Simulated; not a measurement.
# LaTiO3 (Pm-3m): phonons and vibrational spectra, part 2 of 2

Aim: the vibrations of LaTiO3 (Pm-3m), their spectra, and whether the structure is stable.

DFT PBEsol, scalar-relativistic, plane waves, PAW; PAW set soft_1.

So far. Step 3 (Relaxing to small forces for the phonons): The forces vanish by symmetry and the pressure is -0.001 GPa, within the tolerances set. The cell now holds 11.92 Å³/atom. The relaxed cell has a = 3.906 Å (conventional setting).

**4. Linear response at the zone centre**

The zone centre comes first: it holds the modes that light can see, as far as symmetry allows. No field response is asked, since the mesh shows no gap.

Input file input.yaml:

```yaml
crystal:
  lattice:
    - [3.9058191883, 0.0, 0.0]
    - [0.0, 3.9058191883, 0.0]
    - [0.0, 0.0, 3.9058191883]
  atoms:
    - { symbol: La, position: [0.0, 0.0, 0.0] }
    - { symbol: Ti, position: [0.5, 0.5, 0.5] }
    - { symbol: O, position: [0.5, 0.5, 0.0] }
    - { symbol: O, position: [0.0, 0.5, 0.5] }
    - { symbol: O, position: [0.5, 0.0, 0.5] }
kpoints:
  mp_grid: { grid: [12, 12, 12] }
hamiltonian:
  xc: pbesol
  pseudopotentials: { kind: paw, paw: { folder: soft_1 }, xc_functional: pbe }
scf:
  occupations: { method: methfessel_paxton, width: 0.2 }
output:
  eigenvalues: true
phonons:
  method: dfpt
```

On the command line:

```bash
> dft run input.yaml --threads 4 --pin off --max-ram 10240MiB --backend cpu --events-out ev --progress --plain --runs-dir out
```

Numbers of over 12 decimals in the logs are rounded to 6 here.

The log of the run:

```text
zone centre: on kpoints.mp_grid the ground state, and the responses unless they are solved on pairs of k-points, stand on 343 of the mesh's 1728 k-points, reduced under 8 symmetry operations, with k and −k counted as one. Each operation leaves every solved displacement unchanged or reverses it
[...]
Crystal: 5 atoms, lattice volume = 59.585 Å³
Basis set: ecut = 420 eV, 1189 PW (Γ), exchange–correlation on 54×54×54 points (8 copies of the dense FFT grid, shifted against one another)
Bands: 26, of which v1, the nominal top of the filled ones, is band 21 counted from 1 (20 counted from 0)
Symmetry: 48 space group operations
k-points: 343 of 1728 (irreducible under 8 space group operations)
[...]
SCF iter   1: F=—  HF=-10326.870612 eV  |F-HF|=—  |Δ(HF+E_count)|=         —  Δρ=6.39e-2  dr2=2.04e0  ethr=3.10e-3  ⟨swp⟩=5.9  Hψ=115946  notcnv=0  defer=24
[...]
SCF iter  11: F=-10326.699807 eV  HF=-10326.699807 eV  |F-HF|=0.00e0  |Δ(HF+E_count)|=  2.55e-11  S|Δr|=    0.00e0  Δρ=7.27e-8  dr2=2.42e-12  ethr=1.00e-12  ⟨swp⟩=11.8  Hψ=62705  notcnv=0
SCF 1 converged in 11 iterations: F = -10326.699807 eV  dr2 = 2.42e-12
[...]
DFPT response loops at Γ: preconditioner auto → Kerker (q_TF=auto, 2.563 Å⁻¹) (partly filled bands, converged f_vac=0.000); β = 1.00, the filter's whole step (`scf.mixing.beta` (0.50) is not read by the response loops under this deck's `scf.mixing.preconditioner`; to damp them name `kerker` or `kerker_dos`, under which they read `scf.mixing.beta`, and type it under 1.00, their step now; both keys bind the ground state too); Broyden in place of MSR1
SCF converged after 11 iterations
[...]
Free energy (F): -10326.699807 eV
[...]
Internal energy: -10326.704931 eV  (E = F + TS)
E sigma→0 (E₀):  -10326.701088 eV
Entropy (-TS):   0.005125 eV (1.025 meV/atom)
Fermi energy:    15.390273 eV
[...]
--- Band table (eV; the first three rows and the last of 343) ---
  k-point 0: bands = [... 17 lower, 11.6298, 11.6298, 11.6298, 14.5287, 14.5287, 14.5287, 15.1200, 15.1200, ... 16 higher]
  k-point 1: bands = [... 17 lower, 11.4135, 11.5854, 11.5854, 14.5432, 14.6885, 14.6885, 15.2235, 15.2589, ... 16 higher]
  k-point 2: bands = [... 17 lower, 10.8896, 11.4796, 11.4796, 14.5831, 15.0953, 15.0953, 15.4956, 15.6104, ... 16 higher]
  k-point 342: bands = [... 17 lower, 11.5628, 11.5628, 11.5628, 16.2712, 16.2712, 16.2712, 16.5916, 16.7930, ... 16 higher]
--- Phonons (Γ-DFPT): 4 representative perturbations + reference, on 343 of 1728 k-points (Σ response iterations 13) ---
  k mesh reduced under 8 symmetry operations, with k and −k counted as one. Each operation leaves every solved displacement unchanged or reverses it
  ASR residual: 8.633e-5 → 0.000e0 eV/Å²; symmetrization residual: 6.903e-7 eV/Å²
  ASR residual per site (eV/Å²): 1.65e-5 8.63e-5 1.64e-5 1.64e-5 1.64e-5
  Γ frequencies (cm⁻¹): 0.00 0.00 0.00 74.64 74.64 74.64 255.94 255.94 255.94 369.61 369.61 369.61 638.04 638.04 638.04
  non-analytic LO–TO correction: not included (Born effective charges unavailable; polar crystals: no LO–TO splitting at Γ)
```

The job ended after 50 s (4 threads of Intel Xeon 6975P-C (Granite Rapids), shared host; peak memory 2.4 GiB).

In the SCF lines HF is the Harris–Foulkes energy and dr2 the Hartree energy of the density residual, in eV; the loop may stop once dr2 is under the threshold and the program's other checks hold. Hψ counts applications of the Hamiltonian.

This run has no spin polarisation, although Ti can carry a moment.

Numbers from this step:

| Item | Value |
| --- | --- |
| sum-rule residual before enforcement | 8.63e-5 eV/Å² |
| point group | m-3m |
| highest optical mode at the zone centre (no LO-TO term) | 638.0 cm⁻¹ |
| lowest optical zone-centre mode | 74.64 cm⁻¹ |

Patterns of degenerate modes are one choice out of their space. Modes at Γ, with each element's share of the kinetic energy:

```csv
mode,frequency (cm⁻¹),symmetry,La %,Ti %,O %
1,0.0,acoustic,59,20,20
2,0.0,acoustic,59,20,20
3,0.0,acoustic,59,20,20
4,74.6,T1u,40,21,39
5,74.6,T1u,40,21,39
6,74.6,T1u,40,21,39
7,255.9,T2u,0,0,100
8,255.9,T2u,0,0,100
9,255.9,T2u,0,0,100
10,369.6,T1u,1,45,54
11,369.6,T1u,1,45,54
12,369.6,T1u,1,45,54
13,638.0,T1u,0,13,87
14,638.0,T1u,0,13,87
15,638.0,T1u,0,13,87
```

Displacements in mode 6 (74.6 cm⁻¹), the largest set to 1:
```
La1  0.00  0.55  0.42
Ti2  0.00 -0.68 -0.52
O3   0.00 -1.00 -0.57
O4   0.00 -1.00 -0.76
O5   0.00 -0.75 -0.76
```

Displacements in mode 15 (638.0 cm⁻¹), the largest set to 1:
```
La1  0.00  0.00  0.00
Ti2  0.00 -0.04 -0.23
O3   0.00 -0.03  1.00
O4   0.00 -0.03 -0.15
O5   0.00  0.18 -0.15
```

Before it was imposed, the acoustic sum rule was missed by 8.6e-5 eV/Å². Small misses are needed for a sound result but don't prove that mesh and cutoff are converged. The lowest optical mode is real, 74.6 cm⁻¹.

**5. The dispersion**

Stability and thermal properties need the whole zone. Linear response on a 4×4×4 q mesh gives force constants as far as a supercell of that size would.

input.yaml, as its differences from that of step 4:

```diff
@@ -22 +22,8 @@
   method: dfpt
+  qmesh: [4, 4, 4]
+  temperatures: { t_max: 1000, t_step: 50 }
+  qpath:
+    path:
+      - [[0.0, 0.0, 0.0], [0.0, 0.5, 0.0], [0.5, 0.5, 0.0], [0.0, 0.0, 0.0], [0.5, 0.5, 0.5], [0.0, 0.5, 0.0]]
+      - [[0.5, 0.5, 0.5], [0.5, 0.5, 0.0]]
+    npoints: 10
```

The log of the run:

```text
[...]
Crystal: 5 atoms, lattice volume = 59.585 Å³
Basis set: ecut = 420 eV, 1189 PW (Γ), exchange–correlation on 54×54×54 points (8 copies of the dense FFT grid, shifted against one another)
Bands: 26, of which v1, the nominal top of the filled ones, is band 21 counted from 1 (20 counted from 0)
Symmetry: 48 space group operations
k-points: 84 of 1728
[...]
SCF iter   1: F=—  HF=-10326.870619 eV  |F-HF|=—  |Δ(HF+E_count)|=         —  Δρ=6.39e-2  dr2=2.04e0  ethr=3.10e-3  ⟨swp⟩=5.9  Hψ=28493  notcnv=0  defer=6
[...]
SCF iter  11: F=-10326.699807 eV  HF=-10326.699807 eV  |F-HF|=3.64e-12  |Δ(HF+E_count)|=  2.55e-11  S|Δr|=    0.00e0  Δρ=7.89e-8  dr2=2.85e-12  ethr=1.00e-12  ⟨swp⟩=11.9  Hψ=15334  notcnv=0
SCF 1 converged in 11 iterations: F = -10326.699807 eV  dr2 = 2.85e-12
[...]
phonons: the bands overlap, so this run is a metal and interpolates without the dipole-dipole term. If the crystal is really an insulator or semiconductor, its LO-TO splitting is missing
NSCF: frozen V_eff on 84 k-points
WARN: eigensolver did not converge in 14 slots of this pass, the one above among them; of largest residual over every band (k=11): 1 band(s) unlocked (lowest unlocked band 40, counted from 0; max residual 5.17e-4 eV among the unlocked bands, 5.17e-4 eV over every band); of lowest unlocked band (k=1): band 40
[...]
DFPT response loops at q = (0, 0, 0) (fractional): preconditioner auto → Kerker (q_TF=auto, 2.563 Å⁻¹) (partly filled bands, converged f_vac=0.000); β = 1.00, the filter's whole step (`scf.mixing.beta` (0.50) is not read by the response loops under this deck's `scf.mixing.preconditioner`; to damp them name `kerker` or `kerker_dos`, under which they read `scf.mixing.beta`, and type it under 1.00, their step now; both keys bind the ground state too); Broyden in place of MSR1
[...]
phonons.qmesh, q = [0.2500, 0.2500, 0.2500]: its response loops start from zero, take more passes and end by a threshold: the memory limit or budget leaves too little room for the subspace of the ground state's own states beside the solves, or none could be made (phonons.method)
[...]
SCF converged after 11 iterations
[...]
Free energy (F): -10326.699807 eV
[...]
Internal energy: -10326.704931 eV  (E = F + TS)
E sigma→0 (E₀):  -10326.701088 eV
Entropy (-TS):   0.005125 eV (1.025 meV/atom)
Fermi energy:    15.390273 eV
[...]
--- Band table (eV; the first three rows and the last of 84) ---
  k-point 0: bands = [... 17 lower, 11.6298, 11.6298, 11.6298, 14.5287, 14.5287, 14.5287, 15.1200, 15.1200, ... 16 higher]
  k-point 1: bands = [... 17 lower, 11.4135, 11.5854, 11.5854, 14.5432, 14.6885, 14.6885, 15.2235, 15.2589, ... 16 higher]
  k-point 2: bands = [... 17 lower, 10.8896, 11.4796, 11.4796, 14.5831, 15.0953, 15.0953, 15.4956, 15.6104, ... 16 higher]
  k-point 83: bands = [... 17 lower, 11.5628, 11.5628, 11.5628, 16.2712, 16.2712, 16.2712, 16.5916, 16.7930, ... 16 higher]
--- Phonons (Γ-DFPT): 4 representative perturbations + reference (Σ response iterations 13) ---
  ASR residual: 8.667e-5 → 0.000e0 eV/Å²; symmetrization residual: 9.301e-7 eV/Å²
  ASR residual per site (eV/Å²): 1.80e-5 8.67e-5 2.30e-5 2.30e-5 2.30e-5
[...]
--- Phonons (arbitrary-q DFPT): 10 irreducible q on the 4×4×4 mesh ---
  q = [0.0000, 0.0000, 0.0000] (star 1, of the zone-centre solve; hermiticity 9.05e-8, symmetrization 1.68e-13): -0.00 0.00 0.00 74.64 74.64 74.64 255.94 255.94 255.94 369.61 369.61 369.61 638.04 638.04 638.04
  q = [0.0000, 0.0000, 0.2500] (star 6, 9 solved perturbations in 4536 linear systems a pass and spin channel, the states on 588 of 1728 k-point pairs; hermiticity 8.78e-8, symmetrization 1.71e-13): 41.31 41.31 97.92 97.92 99.76 202.08 251.06 251.06 270.74 350.41 350.41 403.89 632.74 632.74 652.64
[...]
q = [0.0000, 0.2500, -0.5000] (star 12, 15 solved perturbations on 588 of 1728 k-point pairs; hermiticity 9.96e-8, symmetrization 2.62e-14): 43.91 64.46 90.40 114.90 178.98 217.34 266.40 268.40 308.17 361.17 379.67 443.02 622.08 636.90 692.29
[...]
sum rule: each row above includes the acoustic sum rule's correction from the zone centre's row sums; it moved no ω² by more than (0.70 cm⁻¹)²
  mesh force constants: q→R imaginary residual 1.32e-18; ASR residual 8.667e-5 → 0.000e0 eV/Å²; symmetrization residual 2.842e-14 eV/Å²
  interpolated dispersion: 62 rows × 15 modes
  density of states and harmonic sums: on the 16×16×16 q-mesh, interpolated from the force constants of a 4×4×4 supercell (no non-analytic term)
  largest difference from the sums on the solved wave vectors: F 4.43e-2 eV, S 6.25e-5 and C_V 1.90e-5 eV/K
  zero-point energy: 0.286344 eV/cell   skipped modes (ω ≤ 0): 92, of them read as no rigid motion or as one in doubt: 89 (4.453e-1 modes/cell left out, lowest -145.64 cm⁻¹)   left out of the sums: 2.97e-2 of the cell's modes: C_V's classical limit lies that fraction below 3 k_B per atom; for a crystal, a wire or a layer, F and S can be off by more, and a phonons.interpolated_qmesh denser along its periods is the remedy for the sampling
```

Run time: 24 min. Hardware: 4 threads; peak memory 6.8 GiB.

This step gave:

```
sum-rule residual before enforcement                    : 8.67e-5 eV/Å²
lowest frequency on the path                            : -145.6 cm⁻¹
highest frequency on the path or at a solved wavevector : 765.7 cm⁻¹
lowest mode on the q mesh (acoustic modes at Γ apart)   : -145.6 cm⁻¹
```

Frequencies (cm⁻¹) solved at each irreducible wavevector; negative means imaginary. Frequencies by wavevector, by row:

```csv
q in reciprocal lattice units,star,mode 1,mode 2,mode 3,mode 4,mode 13,mode 14,mode 15
0 0 0,1,0,0,0,74.6,638,638,638
0 0 0.25,6,41.3,41.3,97.9,97.9,632.7,632.7,652.6
0 0 -0.5,3,46.5,46.5,143.2,144.2,627,627,662.9
0 0.25 0.25,12,43.5,72,97,130.5,627.8,639.3,667.5
0 0.25 -0.5,12,43.9,64.5,90.4,114.9,622.1,636.9,692.3
0 -0.5 -0.5,3,-133.1,46.2,90.8,90.8,617.1,639.5,716
0.25 0.25 0.25,8,69.5,69.5,86.5,137.1,640.4,640.4,682.7
0.25 0.25 -0.5,12,55.2,67.7,71.7,100.7,639.2,647.7,712.7
0.25 -0.5 -0.5,6,-140.9,71.5,82.3,82.3,650.4,651.3,740
-0.5 -0.5 -0.5,1,-145.6,-145.6,-145.6,89.2,661.9,661.9,765.7
```

Interpolated from a 4×4×4 q mesh. Phonon branches along the path, in cm⁻¹:

```csv
point,branch 1,branch 2,branch 3,branch 4,branch 12,branch 13,branch 14,branch 15
Γ,0,0,0,75,370,638,638,638
halfway,41,41,98,98,404,633,633,653
X,46,46,143,144,452,627,627,663
halfway,44,64,90,115,443,622,637,692
M,-133,46,91,91,420,617,640,716
halfway,44,72,97,130,406,628,639,668
Γ,0,0,0,75,370,638,638,638
halfway,70,70,86,137,404,640,640,683
R,-146,-146,-146,89,397,662,662,766
halfway,55,68,72,101,435,639,648,713
X,46,46,143,144,452,627,627,663
jump to R,-146,-146,-146,89,397,662,662,766
halfway,-141,72,82,82,414,650,651,740
M,-133,46,91,91,420,617,640,716
```

Tetrahedra on a 16×16×16 mesh, mean over bins of 10 cm-1. Interpolated from a 4×4×4 q mesh. Phonon density of states against wavenumber; read off at these points:

```csv
wavenumber (cm⁻¹),phonon density of states (1/cm⁻¹/cell)
-145,6.6e-4
-125,0.00525
-95,0.00365
-75,0.00319
-45,0.00198
-25,0.00199
5,0.00222
25,0.00361
45,0.0507
55,0.0455
75,0.0182
85,0.0578
105,0.0347
125,0.0263
155,0.0208
175,0.0143
195,0.0171
225,0.0170
245,0.0222
255,0.0301
275,0.0211
295,0.0233
325,0.0315
345,0.0385
375,0.0319
395,0.0279
425,0.0302
445,0.0106
465,0
495,0
515,0
545,0
565,0
595,0
615,0.00159
635,0.0963
645,0.0504
665,0.0139
695,0.0113
715,0.0107
745,0.00295
765,4.4e-4
```

The partial phonon density of states has structure finer than the step of the table below, so its rows give means over 25 cm⁻¹, whole bins alone (the curve runs from -153 to 797 cm⁻¹). Peaks (cm⁻¹: height): La 50.2: 0.0465, 92.0: 0.0437; O 139.8: 0.0226, 343.0: 0.0219, 635.7: 0.0701; Ti 145.8: 0.00589, 259.3: 0.00621, 348.9: 0.0160, 635.7: 0.0068.

Phonopy on the run's constants, 15x15x15 mesh, Gaussian sigma 6.8 cm-1. Interpolated from a 4×4×4 q mesh. Partial phonon density of states against wavenumber; means over each step; values in 1/cm⁻¹/cell:

```csv
wavenumber (cm⁻¹),La,O,Ti
-125,5.4e-6,0.00508,7.8e-6
-100,1.5e-5,0.00376,1.1e-5
-75,3.8e-5,0.00436,2.5e-5
-50,2.8e-5,0.00236,2.5e-5
-25,8.2e-6,2.8e-4,5.2e-6
0,8.9e-5,9.9e-5,2.5e-5
25,0.00421,7.0e-4,2.2e-4
50,0.0386,0.00352,4.4e-4
75,0.0359,0.00575,9.5e-4
100,0.0307,0.00827,0.00250
125,0.00742,0.0133,0.00400
150,9.2e-4,0.0182,0.00556
175,1.1e-4,0.0110,0.00381
200,6.3e-5,0.0125,0.00368
225,4.1e-5,0.0149,0.00442
250,3.5e-5,0.0178,0.00563
275,2.6e-5,0.0163,0.00496
300,3.1e-5,0.0178,0.00653
325,6.5e-5,0.0202,0.0125
350,2.4e-4,0.0213,0.0158
375,4.5e-4,0.0184,0.0139
400,4.6e-4,0.0140,0.0118
425,3.7e-4,0.0130,0.0115
450,7.5e-5,0.00384,0.00395
475,0,2.6e-5,3.1e-5
500,0,0,0
525,0,0,0
550,0,0,0
575,0,0,0
600,0,8.0e-4,1.2e-4
625,0,0.0373,0.00420
650,0,0.0408,0.00280
675,0,0.0128,3.9e-4
700,0,0.0109,2.1e-4
725,0,0.00682,8.3e-5
750,0,0.00245,2.0e-5
775,0,2.6e-4,9.4e-7
```

Symmetry leaves 10 wavevectors to solve. The lowest mode among them, the acoustic zeros apart, lies at q = (-0.5, -0.5, -0.5) and is imaginary, 145.6i cm⁻¹, so the energy falls along it.

**6. Another isotope, element O, natural mass 15.999 amu**

An isotope changes the mass and not the force constants, so no new electronic calculation is needed; the shifts show which modes move this element.

The same force constants with the mass of O changed from 15.999 to 17.999 u (phonopy, no LO-TO term). Both lists are sorted by frequency; levels can cross, so a row need not hold one and the same mode. Modes under 3 cm⁻¹ are left out. Isotope shifts, by row, the first 40 of 57 rows:

```csv
q,rank,natural mass (cm⁻¹),changed mass (cm⁻¹)
0 0 0,4,74.64,72.93
0 0 0,5,74.64,72.93
0 0 0,6,74.64,72.93
0 0 0,7,255.9,241.3
0 0 0,8,255.9,241.3
0 0 0,9,255.9,241.3
0 0 0,10,369.6,358.1
0 0 0,11,369.6,358.1
0 0 0,12,369.6,358.1
0 0 0,13,638,606.6
0 0 0,14,638,606.6
0 0 0,15,638,606.6
0 0 0.25,1,41.31,41.25
0 0 0.25,2,41.31,41.25
0 0 0.25,3,97.92,94.59
0 0 0.25,4,97.92,94.59
0 0 0.25,5,99.76,99.74
0 0 0.25,6,202.1,194.5
0 0 0.25,7,251.1,236.8
0 0 0.25,8,251.1,236.8
0 0 0.25,9,270.7,255.2
0 0 0.25,10,350.4,339.4
0 0 0.25,11,350.4,339.4
0 0 0.25,12,403.9,394.2
0 0 0.25,13,632.7,601.6
0 0 0.25,14,632.7,601.6
0 0 0.25,15,652.6,617.6
0 0 -0.5,1,46.49,46.48
0 0 -0.5,2,46.49,46.48
0 0 -0.5,3,143.2,139.7
0 0 -0.5,4,144.2,139.7
0 0 -0.5,5,144.2,143.1
0 0 -0.5,6,254.1,239.6
0 0 -0.5,7,254.1,239.6
0 0 -0.5,8,273,263.5
0 0 -0.5,9,283.8,267.5
0 0 -0.5,10,342,329.9
0 0 -0.5,11,342,329.9
0 0 -0.5,12,452.4,441.9
0 0 -0.5,13,627,596.2
```

A mode of this element alone would shift by -5.72 %. The highest zone-centre frequency without the field goes from 638.0 to 606.6 cm⁻¹ (-4.9 %). The product of the frequency ratios over all optical modes at Γ is 0.611; the product rule, (m/m′)^(3k/2) (M′/M)^(3/2) with k = 3 such atoms and M the mass of the cell, gives 0.611.

**7. Another isotope, element Ti, natural mass 47.867 amu**

The same for Ti, from 47.87 to 49.94 u.

A mode of this element alone would shift by -2.10 %. The highest zone-centre frequency without the field goes from 638.0 to 636.3 cm⁻¹ (-0.3 %). The product of the frequency ratios over all optical modes at Γ is 0.951; the product rule, (m/m′)^(3k/2) (M′/M)^(3/2) with k = 1 such atoms and M the mass of the cell, gives 0.951.

**8. Results**

```yaml
space_group_after_relaxation_within_0p01_a: Pm-3m
volume_per_atom: 11.9 Å³
electronic_character: no gap on this mesh
highest_optical_mode_at_the_zone_centre_no_lo_to_term: 638 cm⁻¹
lowest_optical_zone_centre_mode: 74.6 cm⁻¹
lowest_mode_on_the_q_mesh_acoustic_modes_at_gamma_apart: -146 cm⁻¹
highest_frequency_on_the_path_or_at_a_solved_wavevector: 766 cm⁻¹
imaginary_modes_on_the_4x4x4_q_mesh: yes
```

**Reading.** Modes are clearly imaginary (beyond 10i cm⁻¹) at 3 of the 10 irreducible wavevectors, most at q = (-0.5, -0.5, -0.5) (145.6i cm⁻¹), so this structure is not a minimum of the energy. The optical modes at Γ span 75 to 638 cm⁻¹. The highest mode in this list at Γ, 638.0 cm⁻¹, is mostly motion of O (87 % of the kinetic energy). With no gap, or one that is small against the smearing, the frequencies hang on the k mesh and the smearing, most of all near Kohn anomalies. The phonon runs are without spin polarisation, although the cell has an odd electron count. Spin-orbit coupling is left out, which can matter for the heavy elements here. The PAW files were made for PBE and serve the other functionals too. A phonon run warned that its eigensolver left some bands unconverged in a pass. These are harmonic frequencies at zero temperature: anharmonic shifts, linewidths and thermal expansion are left out.

[Logs are printed without paths, hosts, clocks, repeated set-up lines and the standing remarks that a program may print on its own settings, such as how far it seeks lower states.]

[Hosts, paths, dates, database ids (printed as entryN), source tags and the programs' standing remarks are cut or masked in the printed files.]
